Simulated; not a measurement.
# I_S (+1) in a 56-atom cell of SrAl2S4 (Cccm)

Wanted: the geometry of I_S at charge +1 in SrAl2S4 (Cccm), and the states that it brings. We take a cell of 56 host atoms with 1 S taken out and 1 I put in.

Program: an electronic-structure code. Level of theory: plane-wave PAW DFT, PBEsol and LDA; relaxation and single points of a defect supercell at fixed charge in a uniform background. Results are calculated unless marked as measured.

## (1) Starting point

The cell holds 56 atoms: 8 Sr, 16 Al, 31 S and 1 I. Its edges and angles: a = 14.695 Å, b = 11.978 Å, c = 11.937 Å, α = 75.8°, β = 52.2°, γ = 52.0°. It derives from SrAl2S4 (space group Cccm). Nearest the centre at fractional (0.324, 0.676, 0.591): I26 at 0.00 Å, Al13 at 2.25 Å, Al10 at 2.29 Å, Sr6 at 3.07 Å, Sr2 at 3.07 Å, S30 at 3.27 Å, S29 at 3.42 Å, S31 at 3.63 Å. The cell carries charge +1.

Known beforehand: the electronic dielectric constant, (5.15, 4.65, 4.64), and the static one, (9.32, 8.46, 7.92), from a response run on this crystal (DFPT, PBEsol) at that run's own cell.

The cell's shortest repeat is 11.8 Å.

## (2) Geometry, PBEsol

Each atom starts 0.05 Å or so off its site in a random direction: a symmetric start keeps its symmetry, and would miss off-centre moves and Jahn–Teller distortions. Forces are taken at one point at (¼, ¼, ¼). The cell holds 1 electron fewer than the neutral one, with a uniform background that keeps it neutral on the whole.

File qp1.relax/input.yaml:

```yaml
crystal:
  lattice:
    - [0.0, 10.36681709, 10.41477452]
    - [5.91708563, 0.0, 10.41477452]
    - [5.91708563, 10.36681709, 0.0]
  atoms:
    - { symbol: Sr, position: [0.375, 0.875, 0.125] }
    - { symbol: Sr, position: [0.375, 0.875, 0.625] }
    - { symbol: Sr, position: [0.875, 0.375, 0.125] }
    - { symbol: Sr, position: [0.875, 0.375, 0.625] }
    - { symbol: Sr, position: [0.125, 0.625, 0.375] }
    - { symbol: Sr, position: [0.125, 0.625, 0.875] }
    - { symbol: Sr, position: [0.625, 0.125, 0.375] }
    - { symbol: Sr, position: [0.625, 0.125, 0.875] }
    - { symbol: Al, position: [0.11860939, 0.88139061, 0.11981368] }
    - { symbol: Al, position: [0.11860939, 0.88139061, 0.61981368] }
    - { symbol: Al, position: [0.61860939, 0.38139061, 0.11981368] }
    - { symbol: Al, position: [0.61860939, 0.38139061, 0.61981368] }
    - { symbol: Al, position: [0.38139061, 0.61860939, 0.38018632] }
    - { symbol: Al, position: [0.38139061, 0.61860939, 0.88018632] }
    - { symbol: Al, position: [0.88139061, 0.11860939, 0.38018632] }
    - { symbol: Al, position: [0.88139061, 0.11860939, 0.88018632] }
    - { symbol: Al, position: [0.36981368, 0.13018632, 0.36860939] }
    - { symbol: Al, position: [0.36981368, 0.13018632, 0.86860939] }
    - { symbol: Al, position: [0.86981368, 0.63018632, 0.36860939] }
    - { symbol: Al, position: [0.86981368, 0.63018632, 0.86860939] }
    - { symbol: Al, position: [0.13018632, 0.36981368, 0.13139061] }
    - { symbol: Al, position: [0.13018632, 0.36981368, 0.63139061] }
    - { symbol: Al, position: [0.63018632, 0.86981368, 0.13139061] }
    - { symbol: Al, position: [0.63018632, 0.86981368, 0.63139061] }
    - { symbol: S, position: [0.32363615, 0.67636385, 0.09106717] }
    - { symbol: I, position: [0.32363615, 0.67636385, 0.59106717] }
    - { symbol: S, position: [0.82363615, 0.17636385, 0.09106717] }
    - { symbol: S, position: [0.82363615, 0.17636385, 0.59106717] }
    - { symbol: S, position: [0.17636385, 0.82363615, 0.40893283] }
    - { symbol: S, position: [0.17636385, 0.82363615, 0.90893283] }
    - { symbol: S, position: [0.67636385, 0.32363615, 0.40893283] }
    - { symbol: S, position: [0.67636385, 0.32363615, 0.90893283] }
    - { symbol: S, position: [0.34106717, 0.15893283, 0.07363615] }
    - { symbol: S, position: [0.34106717, 0.15893283, 0.57363615] }
    - { symbol: S, position: [0.84106717, 0.65893283, 0.07363615] }
    - { symbol: S, position: [0.84106717, 0.65893283, 0.57363615] }
    - { symbol: S, position: [0.15893283, 0.34106717, 0.42636385] }
    - { symbol: S, position: [0.15893283, 0.34106717, 0.92636385] }
    - { symbol: S, position: [0.65893283, 0.84106717, 0.42636385] }
    - { symbol: S, position: [0.65893283, 0.84106717, 0.92636385] }
    - { symbol: S, position: [0.41743096, 0.91743096, 0.33256904] }
    - { symbol: S, position: [0.41743096, 0.91743096, 0.83256904] }
    - { symbol: S, position: [0.91743096, 0.41743096, 0.33256904] }
    - { symbol: S, position: [0.91743096, 0.41743096, 0.83256904] }
    - { symbol: S, position: [0.08256904, 0.08256904, 0.16743096] }
    - { symbol: S, position: [0.08256904, 0.08256904, 0.66743096] }
    - { symbol: S, position: [0.58256904, 0.58256904, 0.16743096] }
    - { symbol: S, position: [0.58256904, 0.58256904, 0.66743096] }
    - { symbol: S, position: [0.08256904, 0.58256904, 0.16743096] }
    - { symbol: S, position: [0.08256904, 0.58256904, 0.66743096] }
    - { symbol: S, position: [0.58256904, 0.08256904, 0.16743096] }
    - { symbol: S, position: [0.58256904, 0.08256904, 0.66743096] }
    - { symbol: S, position: [0.41743096, 0.41743096, 0.33256904] }
    - { symbol: S, position: [0.41743096, 0.41743096, 0.83256904] }
    - { symbol: S, position: [0.91743096, 0.91743096, 0.33256904] }
    - { symbol: S, position: [0.91743096, 0.91743096, 0.83256904] }
  host:
    repeats: [1, 1, 1]
    atoms:
      - { symbol: Sr, position: [0.375, 0.875, 0.125] }
      - { symbol: Sr, position: [0.375, 0.875, 0.625] }
      # ... 54 more atoms of the perfect host
total_charge: 1
basis:
  ecutwfc: 420
  xc_grid: 2
hamiltonian:
  xc: pbesol
kpoints:
  mp_grid: { grid: [1, 1, 1], shift: [0.25, 0.25, 0.25] }
scf:
  occupations: { method: fixed }
  max_iter: 80
output:
  forces: true
  charged_corrections:
    epsilon: [5.15, 4.65, 4.64]
    static_epsilon: [9.32, 8.46, 7.92]
    defect_position: [0.323636, 0.676364, 0.591067]
relax:
  f_tol: 0.02
  max_steps: 80
  random_displacement: { amplitude: 0.05, seed: 458 }
checkpoint:
  write: "../qp1.relax.run"
  compress: false
  write_wavefunctions: true
  write_every: 100000
```

The run is started by

```sh
$ dft run input.yaml --threads 4 --pin off --max-ram 7536MiB --backend cpu --events-out ev --progress --plain --runs-dir out
```

Numbers of over 12 decimals in the logs are rounded to 6 here.

The program printed:

```text
[... repeated set-up lines and file paths are left out, and long positions are rounded to six places ...]
Engine: dft, aarch64-unknown-linux-gnu
Pseudopotentials: kind: paw
Pseudopotential: Sr, paw, valence charge 10, recommended cutoff 420 eV (normal), Sr.paw
Pseudopotential: Al, paw, valence charge 3, recommended cutoff 420 eV (normal), Al.paw
Pseudopotential: S, paw, valence charge 6, recommended cutoff 420 eV (normal), S.paw
Pseudopotential: I, paw, valence charge 17, recommended cutoff 420 eV (normal), I.paw
Functional definition: PBEsol
  exchange = pbesol_x
  correlation = pbesol_c
Crystal: 56 atoms, lattice volume = 1277.713 Å³
Basis set: ecut = 420 eV, 24919 PW (Γ), exchange–correlation on 200×162×160 points (8 copies of the dense FFT grid, shifted against one another)
Bands: 221, of which v1, the nominal top of the filled ones, is band 165 counted from 1 (164 counted from 0)
Symmetry: 1 space group operations
k-points: 1
Non-local potential: Sr, projectors of the file, l = 0: 3, l = 1: 2, l = 2: 2
Non-local potential: Al, projectors of the file, l = 0: 2, l = 1: 2, l = 2: 1
Non-local potential: S, projectors of the file, l = 0: 2, l = 1: 2, l = 2: 2
Non-local potential: I, projectors of the file, l = 0: 2, l = 1: 2, l = 2: 2, l = 3: 2
PAW form: soft (Blöchl's): semilocal exchange-correlation on the pseudo side does not see the compensation charge
PAW frozen core: Sr, regenerated for the run's functional, and the local potential with it (the file was generated under x = pbe(κ = 0.804, μ = 0.219515), c = pbe(β = 0.066725))
PAW frozen core: Al, regenerated for the run's functional, and the local potential with it (the file was generated under x = pbe(κ = 0.804, μ = 0.219515), c = pbe(β = 0.066725))
PAW frozen core: S, regenerated for the run's functional, and the local potential with it (the file was generated under x = pbe(κ = 0.804, μ = 0.219515), c = pbe(β = 0.066725))
PAW frozen core: I, regenerated for the run's functional, and the local potential with it (the file was generated under x = pbe(κ = 0.804, μ = 0.219515), c = pbe(β = 0.066725))
PAW one-centre angular grid: Sr, 110 points (default); XC on 64 Gauss nodes
PAW one-centre angular grid: Al, 110 points (default); XC on 64 Gauss nodes
PAW one-centre angular grid: S, 110 points (default); XC on 64 Gauss nodes
PAW one-centre angular grid: I, 590 points (default); XC on 64 Gauss nodes
Initial density: superposition of atomic densities (neutral atoms scaled as one to the charged cell's electrons: chi_scale 0, normalization atom), corrected by the library's trained network
Initial wavefunctions: pseudopotential atomic-orbital guess
Functional: x = pbesol(κ = 0.804, μ = 0.123457), c = pbesol(β = 0.046)
SCF iter   1: F=—  HF=-71279.115352 eV  |F-HF|=—  |Δ(HF+E_count)|=         —  Δρ=3.65e-3  dr2=3.15e-1  ethr=1.77e-3  ⟨swp⟩=9.0  Hψ=793  notcnv=0  defer=53
preconditioner: auto → Resta (q_TF=auto, 2.177 Å⁻¹)  ε∞=3.4  [insulator: Δε(μ)=3.517 eV  Ē_g=11.576 eV  n_scr=192 (ndim 8)  ℏωp=18.1 eV  f_vac=0.035  ε∞_Penn≈3.4]
SCF iter   2: F=—  HF=-71279.028923 eV  |F-HF|=—  |Δ(HF+E_count)|=   8.64e-2  Δρ=1.46e-3  dr2=5.01e-2  ethr=9.55e-5  ⟨swp⟩=4.0  Hψ=387  notcnv=0  defer=54
SCF iter   3: F=—  HF=-71279.018009 eV  |F-HF|=—  |Δ(HF+E_count)|=   1.09e-2  Δρ=4.11e-4  dr2=2.84e-3  ethr=1.52e-5  ⟨swp⟩=5.0  Hψ=337  notcnv=0  defer=54
SCF iter   4: F=—  HF=-71279.019029 eV  |F-HF|=—  |Δ(HF+E_count)|=   1.02e-3  Δρ=8.72e-5  dr2=1.65e-4  ethr=8.59e-7  ⟨swp⟩=4.0  Hψ=378  notcnv=0  defer=54
SCF iter   5: F=—  HF=-71279.019079 eV  |F-HF|=—  |Δ(HF+E_count)|=   4.98e-5  Δρ=2.91e-5  dr2=2.75e-5  ethr=5.01e-8  ⟨swp⟩=2.0  Hψ=330  notcnv=0  defer=54
SCF iter   6: F=-71279.019099 eV  HF=-71279.019093 eV  |F-HF|=5.32e-6  |Δ(HF+E_count)|=   1.46e-5  Δρ=1.07e-5  dr2=4.36e-6  ethr=3.03e-9  ⟨swp⟩=5.0  Hψ=780  notcnv=0
SCF 1 converged in 6 iterations: F = -71279.019099 eV  dr2 = 4.36e-6
  greatest PAW one-centre occupation: 1.000 electrons in one spin orbital (limit 2), on the I atom at site 25 (counted from 0), in its partial waves of l = 2
relax step   1: F+E_penalty+E_count = -71279.01909879 eV  Δ(F+E_penalty+E_count) = +0.000e0 eV  max|allowed force component| = 7.473e0 eV/Å  Δτ_max = 0.0000 Å  (6 SCF iters, dr2 threshold 1.00e-5 eV, accepted)
[... the SCF cycles and remarks between the steps are left out from here to the last step ...]
relax step   2: F+E_penalty+E_count = -71281.49182671 eV  Δ(F+E_penalty+E_count) = -2.473e0 eV  max|allowed force component| = 1.265e0 eV/Å  Δτ_max = 0.1936 Å  (5 SCF iters, dr2 threshold 1.00e-4 eV, accepted)
relax step   3: F+E_penalty+E_count = -71281.85125154 eV  Δ(F+E_penalty+E_count) = -3.594e-1 eV  max|allowed force component| = 2.346e-1 eV/Å  Δτ_max = 0.1971 Å  (5 SCF iters, dr2 threshold 1.00e-4 eV, accepted)
relax step   4: F+E_penalty+E_count = -71281.90250611 eV  Δ(F+E_penalty+E_count) = -5.125e-2 eV  max|allowed force component| = 1.495e-1 eV/Å  Δτ_max = 0.1160 Å  (6 SCF iters, dr2 threshold 3.44e-6 eV, accepted)
relax step   5: F+E_penalty+E_count = -71281.91563407 eV  Δ(F+E_penalty+E_count) = -1.313e-2 eV  max|allowed force component| = 5.543e-2 eV/Å  Δτ_max = 0.0977 Å  (6 SCF iters, dr2 threshold 1.40e-6 eV, accepted)
relax step   6: F+E_penalty+E_count = -71281.91864032 eV  Δ(F+E_penalty+E_count) = -3.006e-3 eV  max|allowed force component| = 2.427e-2 eV/Å  Δτ_max = 0.0375 Å  (6 SCF iters, dr2 threshold 4.23e-7 eV, accepted)
SCF iter   1: F=—  HF=-71281.918663 eV  |F-HF|=—  |Δ(HF+E_count)|=         —  Δρ=3.08e-4  dr2=1.47e-3  ethr=3.87e-6  ⟨swp⟩=7.0  Hψ=416  notcnv=0  defer=54
SCF iter   2: F=—  HF=-71281.918419 eV  |F-HF|=—  |Δ(HF+E_count)|=   2.44e-4  Δρ=1.62e-4  dr2=3.20e-4  ethr=4.46e-7  ⟨swp⟩=3.0  Hψ=394  notcnv=0  defer=54
SCF iter   3: F=—  HF=-71281.918362 eV  |F-HF|=—  |Δ(HF+E_count)|=   5.71e-5  Δρ=3.19e-5  dr2=1.22e-5  ethr=9.69e-8  ⟨swp⟩=3.0  Hψ=430  notcnv=0  defer=54
SCF iter   4: F=—  HF=-71281.919379 eV  |F-HF|=—  |Δ(HF+E_count)|=   1.02e-3  Δρ=7.01e-6  dr2=6.92e-7  ethr=3.71e-9  ⟨swp⟩=2.0  Hψ=338  notcnv=0  defer=54
SCF iter   5: F=-71281.919380 eV  HF=-71281.919380 eV  |F-HF|=4.44e-8  |Δ(HF+E_count)|=   3.32e-7  Δρ=1.86e-6  dr2=6.42e-8  ethr=3.03e-11  ⟨swp⟩=5.0  Hψ=764  notcnv=0
SCF 7 converged in 5 iterations: F = -71281.919380 eV  dr2 = 6.42e-8
relax step   7: F+E_penalty+E_count = -71281.91937966 eV  Δ(F+E_penalty+E_count) = -7.393e-4 eV  max|allowed force component| = 6.717e-3 eV/Å  Δτ_max = 0.0112 Å  (5 SCF iters, accepted)
NSCF: frozen V_eff on 1 k-points
the band table was solved once a step of the walk had ended and its energy, with any forces and stress, was formed, with the checks that follow a solve (1215 applications of the Hamiltonian). They found nothing against the state; [...]
SCF converged after 5 iterations
Free energy (F): -71281.919380 eV
Harris-Foulkes:  -71281.919380 eV  (|F-HF|=4.44e-8)
Internal energy: -71281.919380 eV  (E = F + TS)
E sigma→0 (E₀):  -71281.919380 eV
Fermi energy:    4.546319 eV
--- Per-component energies (eV) ---
  E_band       = -1329.088919
  E_kinetic    = 5858.713319
  E_local      = -12486.320890  (includes V_loc(G=0)·N_el)
  E_nonlocal   = 2584.346971
  E_hartree    = 4146.905119
  E_xc         = -5125.691882
  E_vxc        = -4615.309369  (∫ρ·V_xc dr)
  E_paw        = -51279.721201  (= ΣΔE_a)
  E_vpaw       = -964.330206  (= ΣTr[D̂ρ^β])
  E_aug_tail   = 0.000004  (compensation charges beyond the density's cutoff)
  E_ewald      = -14983.864393
  E_core_change = 3.713574  (= ΣΔE_core)
  E_smearing   = -0.000000  (= −TS)
  E_closure    = 0.000000  (closes the sum)
  E_deformation_potential = 12.464444  (in the stress; not in F)
  Σ components = -71281.919380   (vs F -71281.919380, Δ=0.00e0)
--- Forces (eV/Å), atoms counted from 1 ---
  atom   1  Sr     0.00138469    -0.00029685    -0.00405539
  atom   2  Sr     0.00021564    -0.00149156    -0.00090521
  [... 3 atoms left out ...]
  atom   6  Sr     0.00006749    -0.00183420     0.00062615
  [... 3 atoms left out ...]
  atom  10  Al    -0.00005286    -0.00147424     0.00050151
  [... 1 atom left out ...]
  atom  12  Al    -0.00047296     0.00010695     0.00052950
  atom  13  Al     0.00615678    -0.00324673    -0.00007594
  [... 12 atoms left out ...]
  atom  26  I      0.00240200     0.00097426    -0.00061918
  [... 2 atoms left out ...]
  atom  29  S     -0.00547227    -0.00004778    -0.00012450
  atom  30  S     -0.00114090    -0.00070000     0.00007543
  atom  31  S      0.00433222     0.00099851     0.00005483
  [... 14 atoms left out ...]
  atom  46  S      0.00258424     0.00235765     0.00135649
  [... 10 atoms left out ...]
  max |Σ_I F_I| component: 4.67e-5 eV/Å
--- Charged-cell corrections in eV (Makov–Payne, q = +1.000 e, ε = [9.320, 8.460, 7.920]) ---
  F (periodic)     = -71281.919380  (uncorrected; the corrections below are reported, never added to it)
  E_corr1          = +0.223219  (monopole, q²α_M/2ε̄L, of the cell on which ε is isotropic)
  F Makov-Payne    = -71281.696161  (F + E_corr1; no measured alignment; for a localised charge, not one spread in a band: unchecked)
  no potential alignment in this run, which stands beside a crystal: run the host's input off dft write-host-input, and read the two finished runs by dft place-levels (neither reads a slab, a wire or a sheet, whose cell leaves a vacuum)
--- Band table (eV) ---
  k-point 0: bands = ["-40.0157", "-40.0085", "-39.9584", "-39.9360", [... 213 left out ...] "10.8040", "10.9079", "10.9511", "10.9989"]
--- Relaxed structure (7 steps of the walk, 7 accepted, 0 SCFs on fresh bases) ---
  F+E_penalty+E_count = -71281.91937966 eV   max|allowed force component| = 6.717e-3 eV/Å
  atoms:
    - { symbol: Sr, position: [0.375514, 0.880822, 0.119653] }
    - { symbol: Sr, position: [0.372312, 0.890863, 0.633753] }
    [... 3 atoms left out ...]
    - { symbol: Sr, position: [0.109143, 0.627629, 0.897067] }
    [... 3 atoms left out ...]
    - { symbol: Al, position: [0.096553, 0.903126, 0.617445] }
    [... 1 atom left out ...]
    - { symbol: Al, position: [0.624111, 0.375672, 0.622275] }
    - { symbol: Al, position: [0.380515, 0.619691, 0.347559] }
    [... 12 atoms left out ...]
    - { symbol: I, position: [0.345456, 0.654422, 0.581189] }
    [... 2 atoms left out ...]
    - { symbol: S, position: [0.169340, 0.830729, 0.404973] }
    - { symbol: S, position: [0.179281, 0.820793, 0.907391] }
    - { symbol: S, position: [0.679200, 0.320836, 0.411305] }
    [... 14 atoms left out ...]
    - { symbol: S, position: [0.083860, 0.082008, 0.666813] }
    [... 10 atoms left out ...]
```

Run time: 78 s. Hardware: 4 threads of Arm Neoverse V1, shared host; peak memory 2 GiB; 4.9 min of CPU time.

Step by step:

| step | energy less that of the first step (eV) | largest force component (eV/Å) |
| --- | --- | --- |
| 1 | 0.0000 | 7.4729 |
| 2 | -2.4727 | 1.2652 |
| 3 | -2.8322 | 0.2346 |
| 4 | -2.8834 | 0.1495 |
| 5 | -2.8965 | 0.0554 |
| 6 | -2.8995 | 0.0243 |
| 7 | -2.9003 | 0.0067 |

The atoms that moved most (Å, from the sites as typed, ahead of the random displacement, the mean shift of all atoms taken out):

| atom | dx | dy | dz | length |
| --- | --- | --- | --- | --- |
| Al13 | -0.184 | -0.345 | 0.002 | 0.391 |
| Al10 | 0.117 | -0.250 | -0.003 | 0.277 |
| I26 | -0.186 | 0.127 | -0.001 | 0.225 |
| Sr6 | 0.149 | 0.067 | -0.138 | 0.213 |
| Sr2 | 0.148 | 0.066 | 0.137 | 0.213 |
| S47 | -0.083 | -0.116 | 0.023 | 0.144 |
| S53 | -0.076 | -0.109 | -0.022 | 0.135 |
| S29 | 0.021 | -0.111 | 0.001 | 0.113 |

The largest force component ends at 0.0067 eV/Å, within the tolerance of 0.02 eV/Å. The energy fell by 2.90 eV, counted from the randomly displaced start.

Neighbours of I26 at the end:

| atom | distance (Å) |
| --- | --- |
| Al13 | 2.600 |
| Al10 | 2.775 |
| Sr6 | 3.334 |
| Sr2 | 3.335 |
| S30 | 3.354 |
| S31 | 3.429 |
| Al12 | 3.601 |
| S29 | 3.653 |

[end of part 1 of 2]

[Logs are printed without paths, hosts, clocks, repeated set-up lines and the standing remarks that a program may print on its own settings, such as how far it seeks lower states.]

[Hosts, paths, dates, database ids (printed as entryN), source tags and the programs' standing remarks are cut or masked in the printed files.]

[A defect's name tells the site on which it was built; relaxed atoms can leave that site.]

[For some hosts the program warned that the k-mesh of the response run may be too coarse for force constants and the static dielectric constant; such warnings are not shown here.]
